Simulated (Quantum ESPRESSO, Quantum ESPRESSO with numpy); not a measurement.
# Strain and the band edges of H, part 2 of 2

Wanted: volume and shear deformation potentials of H, with elastic constants from the same runs. The cell was relaxed beforehand at this level; its volume lies 7.4 % over that of the starting entry.

Quantum ESPRESSO 7.5; DFT PBEsol, scalar-relativistic, plane waves, PseudoDojo stringent norm-conserving pseudopotentials.

So far. Step 2 (Ground state): At this level the gap is 8.81 eV on the k-mesh of the self-consistent run, which can miss the band edges. Step 3 (Curvature at the band edges): The refined gap is 8.813 eV, within a few meV of the value on the ground-state mesh.

### Step 9. Strained cell: along x, +1 %

File bands.in:

```
&CONTROL
  verbosity = 'high'
  calculation   = 'bands'
  prefix        = 'x'
  outdir        = './tmp'
  pseudo_dir    = './pseudo'
/
&SYSTEM
  nbnd = 7
  ibrav       = 0
  nat         = 2
  ntyp        = 1
  ecutwfc     = 72.0
  occupations = 'fixed'
/
&ELECTRONS
  diago_full_acc = .true.
  diago_thr_init = 1.0d-9
  conv_thr         = 1.0d-10
  mixing_beta      = 0.7
  electron_maxstep = 100
/
ATOMIC_SPECIES
 H       1.0080  H.upf
CELL_PARAMETERS angstrom
    -1.719317909    1.702294959    2.183943510
     1.719317909   -1.702294959    2.183943510
     1.719317909    1.702294959   -2.183943510
ATOMIC_POSITIONS crystal
 H      0.913190277   0.913190277   0.000000000
 H      0.086809723   0.086809723   0.000000000
K_POINTS crystal
 6
   0.500000000  0.000000000  0.500000000 1
   0.000000000  0.500000000  0.000000000 1
   0.500000000  0.000000000  0.000000000 1
   0.000000000  0.500000000  0.500000000 1
  -0.404875945 -0.404875945  0.404875945 1
   0.500000000  0.500000000  0.500000000 1
```

Command:

```sh
$ OMP_NUM_THREADS=1 mpirun -n 4 pw.x -nk 4 -in bands.in > bands.out
```

The log of the run:

```text
[banner, memory and clock lines left out]
Program PWSCF v.7.5

     Atomic positions and unit cell read from directory:
     ./tmp/x.save/

     Message from routine setup:
     using ibrav=0 with symmetry is DISCOURAGED, use correct ibrav instead

     G-vector sticks info

     bravais-lattice index     =            0
     lattice parameter (alat)  =       6.1593  a.u.
     unit-cell volume          =     172.5397 (a.u.)^3
     number of atoms/cell      =            2
     number of atomic types    =            1
     number of electrons       =         2.00
[...]
-8.6858   0.8140   8.4542   9.9789  11.9546  14.8637  16.5169

          k = 0.4739 0.0000 0.3731 (  1776 PWs)   bands (ev):

    -8.6858   0.8140   8.4542   9.9789  11.9546  14.8637  16.5169

          k =-0.0000 0.4787 0.3731 (  1770 PWs)   bands (ev):

    -8.6646   0.8629   8.4116   9.9047  11.8081  14.6733  16.4841

          k = 0.9479 0.4787 0.3731 (  1770 PWs)   bands (ev):

    -8.6646   0.8629   8.4116   9.9047  11.8081  14.6733  16.4841

     [... levels at further points cut ...]
          k = 0.9479 0.9573 0.7462 (  1804 PWs)   bands (ev):

    -7.9852   1.5838   7.0726   7.9080   8.1333  10.1978  21.8623

     XML data file, pseudopotentials, collected wavefunctions
```

Run time: 0.89 s. Hardware: 4 MPI ranks of Arm Neoverse V2, shared host; peak memory 0.17 GiB.

From the highest filled level of the list; bands 1 to 1 are filled. Levels at the listed points:

| k1 | k2 | k3 | band 1 (eV) | band 2 (eV) | band 3 (eV) | band 4 (eV) |
| --- | --- | --- | --- | --- | --- | --- |
| 0.5 | 0 | 0.5 | -0.7006 | 8.799 | 16.44 | 17.96 |
| 0 | 0.5 | 0 | -0.7006 | 8.799 | 16.44 | 17.96 |
| 0.5 | 0 | 0 | -0.6794 | 8.848 | 16.4 | 17.89 |
| 0 | 0.5 | 0.5 | -0.6794 | 8.848 | 16.4 | 17.89 |
| -0.4049 | -0.4049 | 0.4049 | -0.2074 | 9.507 | 16.08 | 16.17 |
| 0.5 | 0.5 | 0.5 | 0 | 9.569 | 15.06 | 15.89 |

### Step 10. Ground state of the strained cell: along x, -1 %

The opposite sign, so that central differences cancel the even orders.

The cell differs from the one that the last finished run ended in (a 3.259 → 3.242 Å, b 3.259 → 3.242 Å, c 3.259 → 3.242 Å, α 116.3 → 117.3°, β 117.0 → 116.6°, γ 95.9 → 95.3°).

File relax.in:

```
&CONTROL
  calculation   = 'relax'
  prefix        = 'x'
  outdir        = './tmp'
  pseudo_dir    = './pseudo'
  tprnfor       = .true.
  tstress       = .true.
  forc_conv_thr = 1.5d-04
  etot_conv_thr = 1.0d-06
  nstep         = 40
/
&SYSTEM
  ibrav       = 0
  nat         = 2
  ntyp        = 1
  ecutwfc     = 72.0
  occupations = 'fixed'
  nbnd        = 3
/
&ELECTRONS
  conv_thr         = 1.0d-10
  mixing_beta      = 0.7
  electron_maxstep = 100
/
&IONS
/
ATOMIC_SPECIES
 H       1.0080  H.upf
CELL_PARAMETERS angstrom
    -1.685272009    1.702294959    2.183943510
     1.685272009   -1.702294959    2.183943510
     1.685272009    1.702294959   -2.183943510
ATOMIC_POSITIONS crystal
 H      0.913190277   0.913190277   0.000000000
 H      0.086809723   0.086809723   0.000000000
K_POINTS automatic
 6 6 6 0 0 0
```

Command:

```sh
$ OMP_NUM_THREADS=1 mpirun -n 4 pw.x -nk 4 -in relax.in > relax.out
```

The log of the run:

```text
[banner, memory and clock lines left out]
Program PWSCF v.7.5

     Message from routine setup:
     using ibrav=0 with symmetry is DISCOURAGED, use correct ibrav instead

     G-vector sticks info

     bravais-lattice index     =            0
     lattice parameter (alat)  =       6.1256  a.u.
     unit-cell volume          =     169.1231 (a.u.)^3
     number of atoms/cell      =            2
     number of atomic types    =            1
     number of electrons       =         2.00
[...]
Energy error            =      4.9E-09 Ry
     Gradient error          =      5.0E-05 Ry/Bohr

     bfgs converged in   1 scf cycles and   0 bfgs steps
     (criteria: energy <  1.0E-06 Ry, force <  1.5E-04 Ry/Bohr)

     End of BFGS Geometry Optimization

     Final energy             =      -2.2955438035 Ry
Begin final coordinates

ATOMIC_POSITIONS (crystal)
H                0.9131902770        0.9131902770        0.0000000000
H                0.0868097230        0.0868097230       -0.0000000000
End final coordinates

     XML data file, charge density, pseudopotentials, collected wavefunctions
[key lines of the parts left out:]
!    total energy              =      -2.29554380 Ry
convergence has been achieved in   6 iterations
```

Elapsed: 1.5 s, on 4 MPI ranks; peak memory 0.17 GiB; 5.5 s of CPU time.

No atom moved by 0.005 Å in the relaxation.

### Step 11. Strained cell: along x, -1 %

bands.in: that of step 9 with these lines changed.

```diff
@@ -25,5 +25,5 @@
 CELL_PARAMETERS angstrom
-    -1.719317909    1.702294959    2.183943510
-     1.719317909   -1.702294959    2.183943510
-     1.719317909    1.702294959   -2.183943510
+    -1.685272009    1.702294959    2.183943510
+     1.685272009   -1.702294959    2.183943510
+     1.685272009    1.702294959   -2.183943510
 ATOMIC_POSITIONS crystal
```

Command:

```sh
$ OMP_NUM_THREADS=1 mpirun -n 4 pw.x -nk 4 -in bands.in > bands.out
```

The log of the run:

```text
[banner, memory and clock lines left out]
Program PWSCF v.7.5

     Atomic positions and unit cell read from directory:
     ./tmp/x.save/

     Message from routine setup:
     using ibrav=0 with symmetry is DISCOURAGED, use correct ibrav instead

     G-vector sticks info

     bravais-lattice index     =            0
     lattice parameter (alat)  =       6.1256  a.u.
     unit-cell volume          =     169.1231 (a.u.)^3
     number of atoms/cell      =            2
     number of atomic types    =            1
     number of electrons       =         2.00
[...]
-8.6351   0.8867   8.5799  10.0337  12.0539  14.9505  16.6306

          k = 0.4809-0.0000 0.3711 (  1746 PWs)   bands (ev):

    -8.6351   0.8867   8.5799  10.0337  12.0539  14.9505  16.6306

          k = 0.0000 0.4761 0.3711 (  1754 PWs)   bands (ev):

    -8.6577   0.8362   8.6242  10.1057  12.2054  15.1470  16.6066

          k = 0.9617 0.4761 0.3711 (  1754 PWs)   bands (ev):

    -8.6577   0.8362   8.6242  10.1057  12.2054  15.1470  16.6066

     [... levels at further points cut ...]
          k = 0.9617 0.9521 0.7421 (  1740 PWs)   bands (ev):

    -7.9416   1.5452   7.1593   8.1032   8.3357  10.4073  22.1747

     XML data file, pseudopotentials, collected wavefunctions
```

Wall time 0.95 s (4 MPI ranks); peak memory 0.17 GiB.

From the highest filled level of the list; bands 1 to 1 are filled. Levels at the listed points:

| k1 | k2 | k3 | band 1 (eV) | band 2 (eV) | band 3 (eV) | band 4 (eV) |
| --- | --- | --- | --- | --- | --- | --- |
| 0.5 | 0 | 0.5 | -0.6935 | 8.828 | 16.52 | 17.98 |
| 0 | 0.5 | 0 | -0.6935 | 8.828 | 16.52 | 17.98 |
| 0.5 | 0 | 0 | -0.7161 | 8.778 | 16.57 | 18.05 |
| 0 | 0.5 | 0.5 | -0.7161 | 8.778 | 16.57 | 18.05 |
| -0.4049 | -0.4049 | 0.4049 | -0.2175 | 9.46 | 16.1 | 16.32 |
| 0.5 | 0.5 | 0.5 | 0 | 9.487 | 15.1 | 16.04 |

### Step 12. Ground state of the strained cell: along z, +1 %

A stretch along z gives the potentials and stresses for that axis.

The cell differs from the one that the last finished run ended in (a 3.242 → 3.265 Å, b 3.242 → 3.265 Å, c 3.242 → 3.265 Å, β 116.6 → 117.2°, γ 95.3 → 95.0°).

relax.in: that of step 10 with these lines changed.

```diff
@@ -29,5 +29,5 @@
 CELL_PARAMETERS angstrom
-    -1.685272009    1.702294959    2.183943510
-     1.685272009   -1.702294959    2.183943510
-     1.685272009    1.702294959   -2.183943510
+    -1.702294959    1.702294959    2.205782945
+     1.702294959   -1.702294959    2.205782945
+     1.702294959    1.702294959   -2.205782945
 ATOMIC_POSITIONS crystal
```

Command:

```sh
$ OMP_NUM_THREADS=1 mpirun -n 4 pw.x -nk 4 -in relax.in > relax.out
```

The log of the run:

```text
[banner, memory and clock lines left out]
Program PWSCF v.7.5

     Message from routine setup:
     using ibrav=0 with symmetry is DISCOURAGED, use correct ibrav instead

     G-vector sticks info

     bravais-lattice index     =            0
     lattice parameter (alat)  =       6.1702  a.u.
     unit-cell volume          =     172.5397 (a.u.)^3
     number of atoms/cell      =            2
     number of atomic types    =            1
     number of electrons       =         2.00
[...]
Gradient error          =      2.7E-05 Ry/Bohr

     bfgs converged in   4 scf cycles and   3 bfgs steps
     (criteria: energy <  1.0E-06 Ry, force <  1.5E-04 Ry/Bohr)

     End of BFGS Geometry Optimization

     Final energy             =      -2.2955557811 Ry

     File ./tmp/x.bfgs deleted, as requested
Begin final coordinates

ATOMIC_POSITIONS (crystal)
H                0.9140506978        0.9140506978       -0.0000000000
H                0.0859493022        0.0859493022        0.0000000000
End final coordinates

     XML data file, charge density, pseudopotentials, collected wavefunctions
[key lines of the parts left out:]
!    total energy              =      -2.29555578 Ry
convergence has been achieved in   3 iterations
```

Elapsed: 2.3 s, on 4 MPI ranks; peak memory 0.17 GiB; 8.8 s of CPU time.

The relaxation ends 0.5 meV an atom lower, with a largest force of 6.9e-4 eV/Å.

### Step 13. Strained cell: along z, +1 %

bands.in: that of step 11 with these lines changed.

```diff
@@ -25,8 +25,8 @@
 CELL_PARAMETERS angstrom
-    -1.685272009    1.702294959    2.183943510
-     1.685272009   -1.702294959    2.183943510
-     1.685272009    1.702294959   -2.183943510
+    -1.702294959    1.702294959    2.205782945
+     1.702294959   -1.702294959    2.205782945
+     1.702294959    1.702294959   -2.205782945
 ATOMIC_POSITIONS crystal
- H      0.913190277   0.913190277   0.000000000
- H      0.086809723   0.086809723   0.000000000
+ H      0.914050698   0.914050698   0.000000000
+ H      0.085949302   0.085949302   0.000000000
 K_POINTS crystal
```

Command:

```sh
$ OMP_NUM_THREADS=1 mpirun -n 4 pw.x -nk 4 -in bands.in > bands.out
```

The log of the run:

```text
[banner, memory and clock lines left out]
Program PWSCF v.7.5

     Atomic positions and unit cell read from directory:
     ./tmp/x.save/

     Message from routine setup:
     using ibrav=0 with symmetry is DISCOURAGED, use correct ibrav instead

     G-vector sticks info

     bravais-lattice index     =            0
     lattice parameter (alat)  =       6.1702  a.u.
     unit-cell volume          =     172.5397 (a.u.)^3
     number of atoms/cell      =            2
     number of atomic types    =            1
     number of electrons       =         2.00
[...]
-8.6780   0.8466   8.4507   9.8856  11.9757  14.8883  16.3290

          k = 0.4795-0.0000 0.3701 (  1778 PWs)   bands (ev):

    -8.6780   0.8466   8.4507   9.8856  11.9757  14.8883  16.3290

          k =-0.0000 0.4795 0.3701 (  1778 PWs)   bands (ev):

    -8.6780   0.8466   8.4507   9.8856  11.9757  14.8883  16.3290

          k = 0.9590 0.4795 0.3701 (  1778 PWs)   bands (ev):

    -8.6780   0.8466   8.4507   9.8856  11.9757  14.8883  16.3290

     [... levels at further points cut ...]
          k = 0.9590 0.9590 0.7401 (  1820 PWs)   bands (ev):

    -8.0043   1.4791   7.0652   8.1331   8.1331  10.3034  21.8269

     XML data file, pseudopotentials, collected wavefunctions
```

The job ended after 0.9 s (4 MPI ranks; peak memory 0.17 GiB; 3.1 s of CPU time).

From the highest filled level of the list; bands 1 to 1 are filled. Levels at the listed points:

| k1 | k2 | k3 | band 1 (eV) | band 2 (eV) | band 3 (eV) | band 4 (eV) |
| --- | --- | --- | --- | --- | --- | --- |
| 0.5 | 0 | 0.5 | -0.6737 | 8.851 | 16.45 | 17.89 |
| 0 | 0.5 | 0 | -0.6737 | 8.851 | 16.45 | 17.89 |
| 0.5 | 0 | 0 | -0.6737 | 8.851 | 16.45 | 17.89 |
| 0 | 0.5 | 0.5 | -0.6737 | 8.851 | 16.45 | 17.89 |
| -0.4049 | -0.4049 | 0.4049 | -0.2086 | 9.465 | 16.03 | 16.41 |
| 0.5 | 0.5 | 0.5 | 0 | 9.483 | 15.07 | 16.14 |

### Step 14. Ground state of the strained cell: along z, -1 %

The opposite sign, so that central differences cancel the even orders.

The cell differs from the one that the last finished run ended in (a 3.265 → 3.236 Å, b 3.265 → 3.236 Å, c 3.265 → 3.236 Å, α 117.2 → 116.5°, β 117.2 → 116.5°, γ 95.0 → 96.1°).

relax.in: that of step 12 with these lines changed.

```diff
@@ -29,5 +29,5 @@
 CELL_PARAMETERS angstrom
-    -1.702294959    1.702294959    2.205782945
-     1.702294959   -1.702294959    2.205782945
-     1.702294959    1.702294959   -2.205782945
+    -1.702294959    1.702294959    2.162104075
+     1.702294959   -1.702294959    2.162104075
+     1.702294959    1.702294959   -2.162104075
 ATOMIC_POSITIONS crystal
```

Command:

```sh
$ OMP_NUM_THREADS=1 mpirun -n 4 pw.x -nk 4 -in relax.in > relax.out
```

The log of the run:

```text
[banner, memory and clock lines left out]
Program PWSCF v.7.5

     Message from routine setup:
     using ibrav=0 with symmetry is DISCOURAGED, use correct ibrav instead

     G-vector sticks info

     bravais-lattice index     =            0
     lattice parameter (alat)  =       6.1147  a.u.
     unit-cell volume          =     169.1231 (a.u.)^3
     number of atoms/cell      =            2
     number of atomic types    =            1
     number of electrons       =         2.00
[...]
Gradient error          =      3.1E-05 Ry/Bohr

     bfgs converged in   4 scf cycles and   3 bfgs steps
     (criteria: energy <  1.0E-06 Ry, force <  1.5E-04 Ry/Bohr)

     End of BFGS Geometry Optimization

     Final energy             =      -2.2955433012 Ry

     File ./tmp/x.bfgs deleted, as requested
Begin final coordinates

ATOMIC_POSITIONS (crystal)
H                0.9123119072        0.9123119072       -0.0000000000
H                0.0876880928        0.0876880928       -0.0000000000
End final coordinates

     XML data file, charge density, pseudopotentials, collected wavefunctions
[key lines of the parts left out:]
!    total energy              =      -2.29554330 Ry
convergence has been achieved in   3 iterations
```

Run time: 2.2 s. Hardware: 4 MPI ranks; peak memory 0.17 GiB.

The relaxation ends 0.5 meV an atom lower, with a largest force of 8.1e-4 eV/Å.

### Step 15. Strained cell: along z, -1 %

bands.in: that of step 13 with these lines changed.

```diff
@@ -25,8 +25,8 @@
 CELL_PARAMETERS angstrom
-    -1.702294959    1.702294959    2.205782945
-     1.702294959   -1.702294959    2.205782945
-     1.702294959    1.702294959   -2.205782945
+    -1.702294959    1.702294959    2.162104075
+     1.702294959   -1.702294959    2.162104075
+     1.702294959    1.702294959   -2.162104075
 ATOMIC_POSITIONS crystal
- H      0.914050698   0.914050698   0.000000000
- H      0.085949302   0.085949302   0.000000000
+ H      0.912311907   0.912311907   0.000000000
+ H      0.087688093   0.087688093   0.000000000
 K_POINTS crystal
```

Command:

```sh
$ OMP_NUM_THREADS=1 mpirun -n 4 pw.x -nk 4 -in bands.in > bands.out
```

The log of the run:

```text
[banner, memory and clock lines left out]
Program PWSCF v.7.5

     Atomic positions and unit cell read from directory:
     ./tmp/x.save/

     Message from routine setup:
     using ibrav=0 with symmetry is DISCOURAGED, use correct ibrav instead

     G-vector sticks info

     bravais-lattice index     =            0
     lattice parameter (alat)  =       6.1147  a.u.
     unit-cell volume          =     169.1231 (a.u.)^3
     number of atoms/cell      =            2
     number of atomic types    =            1
     number of electrons       =         2.00
[...]
-8.6434   0.8529   8.5821  10.1249  12.0321  14.9251  16.7612

          k = 0.4752 0.0000 0.3741 (  1748 PWs)   bands (ev):

    -8.6434   0.8529   8.5821  10.1249  12.0321  14.9251  16.7612

          k = 0.0000 0.4752 0.3741 (  1748 PWs)   bands (ev):

    -8.6434   0.8529   8.5821  10.1249  12.0321  14.9251  16.7612

          k = 0.9504 0.4752 0.3741 (  1748 PWs)   bands (ev):

    -8.6434   0.8529   8.5821  10.1249  12.0321  14.9251  16.7612

     [... levels at further points cut ...]
          k = 0.9504 0.9504 0.7483 (  1780 PWs)   bands (ev):

    -7.9218   1.6535   7.1703   8.1033   8.1033  10.2946  22.2075

     XML data file, pseudopotentials, collected wavefunctions
```

Wall time 0.89 s (4 MPI ranks); peak memory 0.17 GiB; 3.1 s of CPU time.

From the highest filled level of the list; bands 1 to 1 are filled. Levels at the listed points:

| k1 | k2 | k3 | band 1 (eV) | band 2 (eV) | band 3 (eV) | band 4 (eV) |
| --- | --- | --- | --- | --- | --- | --- |
| 0.5 | 0 | 0.5 | -0.7216 | 8.775 | 16.5 | 18.05 |
| 0 | 0.5 | 0 | -0.7216 | 8.775 | 16.5 | 18.05 |
| 0.5 | 0 | 0 | -0.7216 | 8.775 | 16.5 | 18.05 |
| 0 | 0.5 | 0.5 | -0.7216 | 8.775 | 16.5 | 18.05 |
| -0.4049 | -0.4049 | 0.4049 | -0.2159 | 9.503 | 16.15 | 16.31 |
| 0.5 | 0.5 | 0.5 | 0 | 9.575 | 15.09 | 16.03 |

### Step 16. Deformation potentials

Levels of different cells share no zero. Differences between bands need none; single edges are taken against the potential at the nuclei.

This step: DFT PBEsol, scalar-relativistic, plane waves, PseudoDojo stringent norm-conserving pseudopotentials (Quantum ESPRESSO with numpy post-processing).

This step gave:

```yaml
modulus_for_uniform_scaling_voigt: 0.6 GPa
conduction_volume_potential: 0.585 eV, from the electrostatic potential at the nuclei
valence_volume_potential: -1.384 eV, from the electrostatic potential at the nuclei
longitudinal_constants: 1.3, 1.3, 1.3 GPa, along x, y and z of the run's Cartesian frame, ions relaxed
effective_acoustic_potentials: 1.95, 1.94 eV, electrons and holes, as the scattering model takes them: the volume part, with a shear part where a uniaxial potential or b and d were obtained; below cubic symmetry the r.m.s. over the strain directions that were run, each counted once
bulk_modulus: 0.6 GPa
volume_deformation_potential_of_the_gap: 1.97 eV, dE_gap/dlnV
```

Central differences at +-0.01; hydro per unit volume strain; mean over a degenerate set; potential at the nuclei: smooth potential under a Gaussian of 0.2 Å, mean over atoms; neither reference gives absolute potentials. Deformation, by row:

| strain | band | point | kx (Å⁻¹) | ky (Å⁻¹) | kz (Å⁻¹) | dE/d(strain), from the electrostatic potential at the nuclei (eV) | the same from the deepest semicore band (eV) | lowest branch less the mean (eV) | highest branch less the mean (eV) |
| --- | --- | --- | --- | --- | --- | --- | --- | --- | --- |
| hydro | conduction | N | 0.923 | 0 | -0.719 | 0.585 | - | - | - |
| hydro | conduction | Γ-M 0.81 | 0 | 0 | -1.165 | -0.437 | - | - | - |
| hydro | valence | M | 0 | 0 | -1.438 | -1.384 | - | - | - |
| xx | conduction | N | 0.923 | 0 | -0.719 | -2.198 | - | - | - |
| xx | conduction | N | 0 | 0.923 | 0.719 | 2.772 | - | - | - |
| xx | conduction | Γ-M 0.81 | 0 | 0 | -1.165 | 1.607 | - | - | - |
| xx | valence | M | 0 | 0 | -1.438 | -0.746 | - | - | - |
| zz | conduction | N | 0.923 | 0 | -0.719 | 1.163 | - | - | - |
| zz | conduction | Γ-M 0.81 | 0 | 0 | -1.165 | -4.545 | - | - | - |
| zz | valence | M | 0 | 0 | -1.438 | -2.644 | - | - | - |

One per cent more volume, by uniform scaling, moves the gap of 8.81 eV by +20 meV.

### Step 17. What came out

| Quantity | Value |
| --- | --- |
| modulus for uniform scaling (Voigt) | 0.6 GPa |
| conduction volume potential | 0.585 eV, from the electrostatic potential at the nuclei |
| valence volume potential | -1.384 eV, from the electrostatic potential at the nuclei |
| longitudinal constants | 1.3, 1.3, 1.3 GPa, along x, y and z of the run's Cartesian frame, ions relaxed |
| effective acoustic potentials | 1.95, 1.94 eV, electrons and holes, as the scattering model takes them: the volume part, with a shear part where a uniaxial potential or b and d were obtained; below cubic symmetry the r.m.s. over the strain directions that were run, each counted once |
| bulk modulus | 0.6 GPa |
| volume deformation potential of the gap | 1.97 eV, dE_gap/dlnV |

In words: The gap changes by 1.97 eV per unit of uniform volume strain; no pressure coefficient is given, since the simple scheme used here fails for monoclinic and triclinic cells, for very soft cells and where levels near the edge can cross. Uniform shrinking of the cell narrows the gap. Differences between bands need no reference. Shifts of a single edge depend on the reference, and the one used here is not absolute.

[Launcher and loader lines and one remark on files are left out of these logs.]

[Logs are printed without paths, hosts, clocks, repeated set-up lines and the standing remarks that a program may print on its own settings, such as how far it seeks lower states.]

[Hosts, paths, dates, database ids (printed as entryN), source tags and the programs' standing remarks are cut or masked in the printed files.]
